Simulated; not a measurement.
**SiC (Moissanite 3C): second-harmonic generation and kin**

How strongly does SiC (Moissanite 3C) double the frequency of light?

Main program and level: unnamed code; DFT, PBE, plane-wave PAW, default files, scalar-relativistic, independent-particle optical response without local fields.

### 1. The structure

It takes space group F-43m (No. 216, cubic). The conventional cell has a = 4.358 Å, b = 4.358 Å, c = 4.358 Å, α = 90.00°, β = 90.00°, γ = 90.00°. Nearest to Si lie 4 C at 1.89 Å. Nearest to C lie 4 Si at 1.89 Å. Farther neighbours are not listed.

### 2. Ground state and bands

First the ground state: is it a metal or has it a gap?

This step: DFT, PBE, plane-wave PAW, default files, scalar-relativistic, ground state.

input.yaml

```yaml
crystal:
  lattice:
    - [0.0, 2.179, 2.179]
    - [2.179, 0.0, 2.179]
    - [2.179, 2.179, 0.0]
  atoms:
    - { symbol: Si, position: [0.0, 0.0, 0.0] }
    - { symbol: C, position: [0.75, 0.75, 0.75] }
kpoints:
  mp_grid: { grid: [9, 9, 9] }
  band_path:
    path:
      - [[0.0, 0.0, 0.0], [0.5, 0.0, 0.5], [0.5, 0.25, 0.75], [0.375, 0.375, 0.75], [0.0, 0.0, 0.0], [0.5, 0.5, 0.5], [0.625, 0.25, 0.625], [0.5, 0.25, 0.75], [0.5, 0.5, 0.5], [0.375, 0.375, 0.75]]
      - [[0.625, 0.25, 0.625], [0.5, 0.0, 0.5]]
    npoints: 6
scf:
  occupations: { method: fermi_dirac, width: 0.05 }
  n_extra_bands: 6
hamiltonian:
  xc: pbe
  pseudopotentials: { kind: paw }
output:
  forces: true
  stress: true
  populations: true
  write_bands: true
  write_density: true
  write_potential: true
  elf: true
  volumetric_format: npy
```

Launch:

```sh
$ dft run input.yaml --threads 4 --pin off --max-ram 8192MiB --backend cpu --events-out ev --progress --plain --runs-dir out
```

Numbers of over 12 decimals in the logs are rounded to 6 here.

The log of the run:

```text
[...]
Crystal: 2 atoms, lattice volume = 20.692 Å³
Basis set: ecut = 420 eV, 411 PW (Γ), exchange–correlation on 48×48×48 points (8 copies of the dense FFT grid, shifted against one another)
Bands: 10, of which v1, the nominal top of the filled ones, is band 4 counted from 1 (3 counted from 0)
[...]
Space group: F-43m (ITA 216), of the structure as read, at distance tolerance 2.7e-5 Å
k-points: 35 of 729 (time reversal used)
[...]
preconditioner: auto → none  [insulator: Δε(μ)=1.481 eV  Ē_g=16.250 eV  σ=0.050 eV  W_gap=1.00  n_scr=0 (ndim 8)  ℏωp=23.1 eV  f_vac=0.000  D(μ)=0.00/eV (n_scr^D=0)  ε∞_Penn≈3.0]
[...]
SCF 1 converged in 6 iterations: F = -887.156682 eV  dr2 = 1.91e-11
[...]
SCF converged after 6 iterations
Free energy (F): -887.156682 eV
[...]
Fermi energy:    10.227362 eV
[...]
```

Elapsed: 0.61 s, on 4 threads of AMD EPYC 7B13 (Zen 3), shared host; peak memory 0.34 GiB; 1.6 s of CPU time.

Read-outs, printed or worked out from the files:

* free energy: -887.1567 eV
* Fermi energy: 10.23 eV
* gap by band count: 1.505 eV
* electrons: 8
* symmetry operations: 24
* pressure: 3.270 GPa
* volume: 20.69 Å³
* gap on the path: 1.359 eV
* least direct gap on the path: 4.545 eV

There is a gap, 1.36 eV on the path. The cell is left with a pressure of 3.3 GPa, as it stands unrelaxed at this level.

### 3. Spectrum

The spectrum is a sum over vertical transitions between filled and empty bands at the fixed density, so many empty bands are needed.

This step: DFT, PBE, plane-wave PAW, default files, scalar-relativistic, independent-particle optical response without local fields.

input.yaml, the sections that differ from step 2:

```yaml
kpoints:
  mp_grid: { grid: [9, 9, 9] }
scf:
  occupations: { method: fixed }
output:
  optics:
    e_range: [0, 22]
    de: 0.05
    sigma: 0.2
    nscf_kmesh: { grid: [14, 14, 14] }
    bands: { spectra_wanted_up_to: 22 }
# crystal, hamiltonian: as in step 2
```

The log of the run:

```text
[...]
Crystal: 2 atoms, lattice volume = 20.692 Å³
Basis set: ecut = 420 eV, 411 PW (Γ)
Bands: 8, of which v1, the nominal top of the filled ones, is band 4 counted from 1 (3 counted from 0)
Symmetry: 24 space group operations
[...]
k-points: 35 of 729 (time reversal used)
[...]
SCF iter   1: F=—  HF=-887.156703 eV  |F-HF|=—  |Δ(HF+E_count)|=         —  Δρ=2.23e-3  dr2=1.05e-3  ethr=1.77e-3  ⟨swp⟩=4.9  Hψ=1975  notcnv=0  defer=52
[...]
SCF iter   7: F=-887.156686 eV  HF=-887.156686 eV  |F-HF|=2.27e-13  |Δ(HF+E_count)|=  4.63e-11  Δρ=4.13e-8  dr2=2.83e-13  ethr=1.00e-12  ⟨swp⟩=3.2  Hψ=1044  notcnv=0
SCF 1 converged in 7 iterations: F = -887.156686 eV  dr2 = 2.83e-13
[...]
NSCF: frozen V_eff on 104 k-points
[...]
output.optics: what the bands over the 17 summed would add to eps1, eps2 and the energy-loss function is held between a lower and an upper bound (8 Lanczos steps). eps1, eps2 and their loss function (loss_summed_bands) are given on every row as the summed bands alone make them. Along an axis, on a row where the two bounds hold the loss function to about 1 % of the greater of itself and 0.5 % of |1/eps|, its cell (loss_completed) is given, with the completed eps1 and eps2 that it is formed of (a cell that is left empty reads nan in the table and null in the record). The two bounds hold it so along every axis on all 441 rows up to 22.000 eV. [rest of the remark cut]
SCF converged after 7 iterations
Free energy (F): -887.156686 eV
[...]
Internal energy: -887.156686 eV  (E = F + TS)
E sigma→0 (E₀):  -887.156686 eV
Fermi energy:    9.479876 eV
[...]
--- Band table (eV; the first three rows and the last of 35) ---
[...]
```

Elapsed: 3.3 s, on 4 threads; peak memory 0.48 GiB.

This step gave:

| Quantity | Value |
| --- | --- |
| electronic dielectric constant ε∞, mean over x, y and z (by symmetry where fewer were run) | 7.197 |
| absorption onset, first axis (α over 10⁴ cm⁻¹, or the direct gap if that lies higher) | 4.545 eV |
| main peak of Im epsilon, first axis | 6.834 eV |
| least direct gap on the mesh | 4.545 eV |
| bands summed | 17 |
| spectra valid up to | 29.26 eV |
| program's estimate of the k-sum error in Im epsilon | 0.05 % |
| electrons in the f-sum | 6.856 |

The Im ε, any direction has structure finer than the step of the table below, so its rows give means over 1 eV, whole bins alone (the curve runs from 0 to 22 eV). Peaks (eV: height): 6.8: 26.1, 8.2: 15.9.

Table of Im ε, any direction by photon energy; means over each step:

```csv
photon energy (eV),"Im ε, any direction"
3,0
4,0.0414
5,3.17
6,11.1
7,19.7
8,12.4
9,10.3
10,5.94
11,3.60
12,2.66
13,1.91
14,1.43
15,1.17
16,0.794
17,0.533
18,0.442
19,0.335
20,0.242
21,0.196
```

### 4. Second-order susceptibility

Perturbation theory gives the static χ(2) as a third derivative of the energy, with local fields and without empty bands; it vanishes with a centre of inversion.

This step: DFT, PBE, plane-wave PAW, default files, scalar-relativistic, static second-order response by perturbation theory.

input.yaml, the sections that differ from step 3:

```yaml
dielectric:
  raman: true
# crystal, kpoints, scf, hamiltonian: as in step 3
# output: removed
```

The log of the run:

```text
[...]
Crystal: 2 atoms, lattice volume = 20.692 Å³
Basis set: ecut = 420 eV, 411 PW (Γ), exchange–correlation on 48×48×48 points (8 copies of the dense FFT grid, shifted against one another)
Bands: 8, of which v1, the nominal top of the filled ones, is band 4 counted from 1 (3 counted from 0)
[...]
k-points: 125 of 729 (irreducible under 4 space group operations, time reversal used)
[...]
SCF 1 converged in 6 iterations: F = -887.156682 eV  dr2 = 3.27e-11
[...]
DFPT response loops at Γ: preconditioner auto → none (the input reference at scf.mixing.eps_inf says where Resta's filter doesn't serve); β = 0.50; Broyden in place of MSR1
[...]
Bands: 5, of which v1, the nominal top of the filled ones, is band 4 counted from 1 (3 counted from 0)
k-points: 182
[...]
SCF 1 converged in 5 iterations: F = -887.158166 eV  dr2 = 2.66e-12
[...]
SCF converged after 6 iterations
Free energy (F): -887.156682 eV
[...]
Fermi energy:    9.479883 eV
[...]
ε∞ (high-frequency dielectric tensor):
[...]
solved inside a basis spanned on kpoints, on 12×12×12 k-points transformed towards the longest dipole: ε∞ is read to err by 1.8e-2, Z* by 9.5e-3 e (field_mesh: kpoints solves on kpoints); Z* is corrected for what the basis lacks
[...]
```

Elapsed: 25 s, on 4 threads; peak memory 0.78 GiB.

Read-outs, printed or worked out from the files:

```
largest chi(2) component at low energy : 23.49 pm/V
```

Static second-order susceptibility; symmetry ties some of these components together. Chi2, by row:

```csv
component,χ(2) (pm/V),d (pm/V)
xyz,-23.49,-11.74
```

### 5. What came out

```
gap on the path                                                                                                    : 1.36 eV
least direct gap on the path                                                                                       : 4.55 eV
electronic dielectric constant ε∞, mean over x, y and z (by symmetry where fewer were run) (independent particles) : 7.20
absorption onset, first axis (α over 10⁴ cm⁻¹, or the direct gap if that lies higher)                              : 4.55 eV
main peak of Im epsilon, first axis                                                                                : 6.83 eV
largest chi(2) component at low energy (second-order susceptibility)                                               : 23.5 pm/V
```

The largest component at low energy is 23.5 pm/V. In the base spectrum excitons and phonon-assisted transitions are missing, and so are local fields; PBE gaps are as a rule too small, which pulls the onset down and ε∞ up. In the base run ε includes the program's bounded estimate of what the bands above those summed add.

[Logs are printed without paths, hosts, clocks, repeated set-up lines and the standing remarks that a program may print on its own settings, such as how far it seeks lower states.]

[Hosts, paths, dates, database ids (printed as entryN), source tags and the programs' standing remarks are cut or masked in the printed files.]
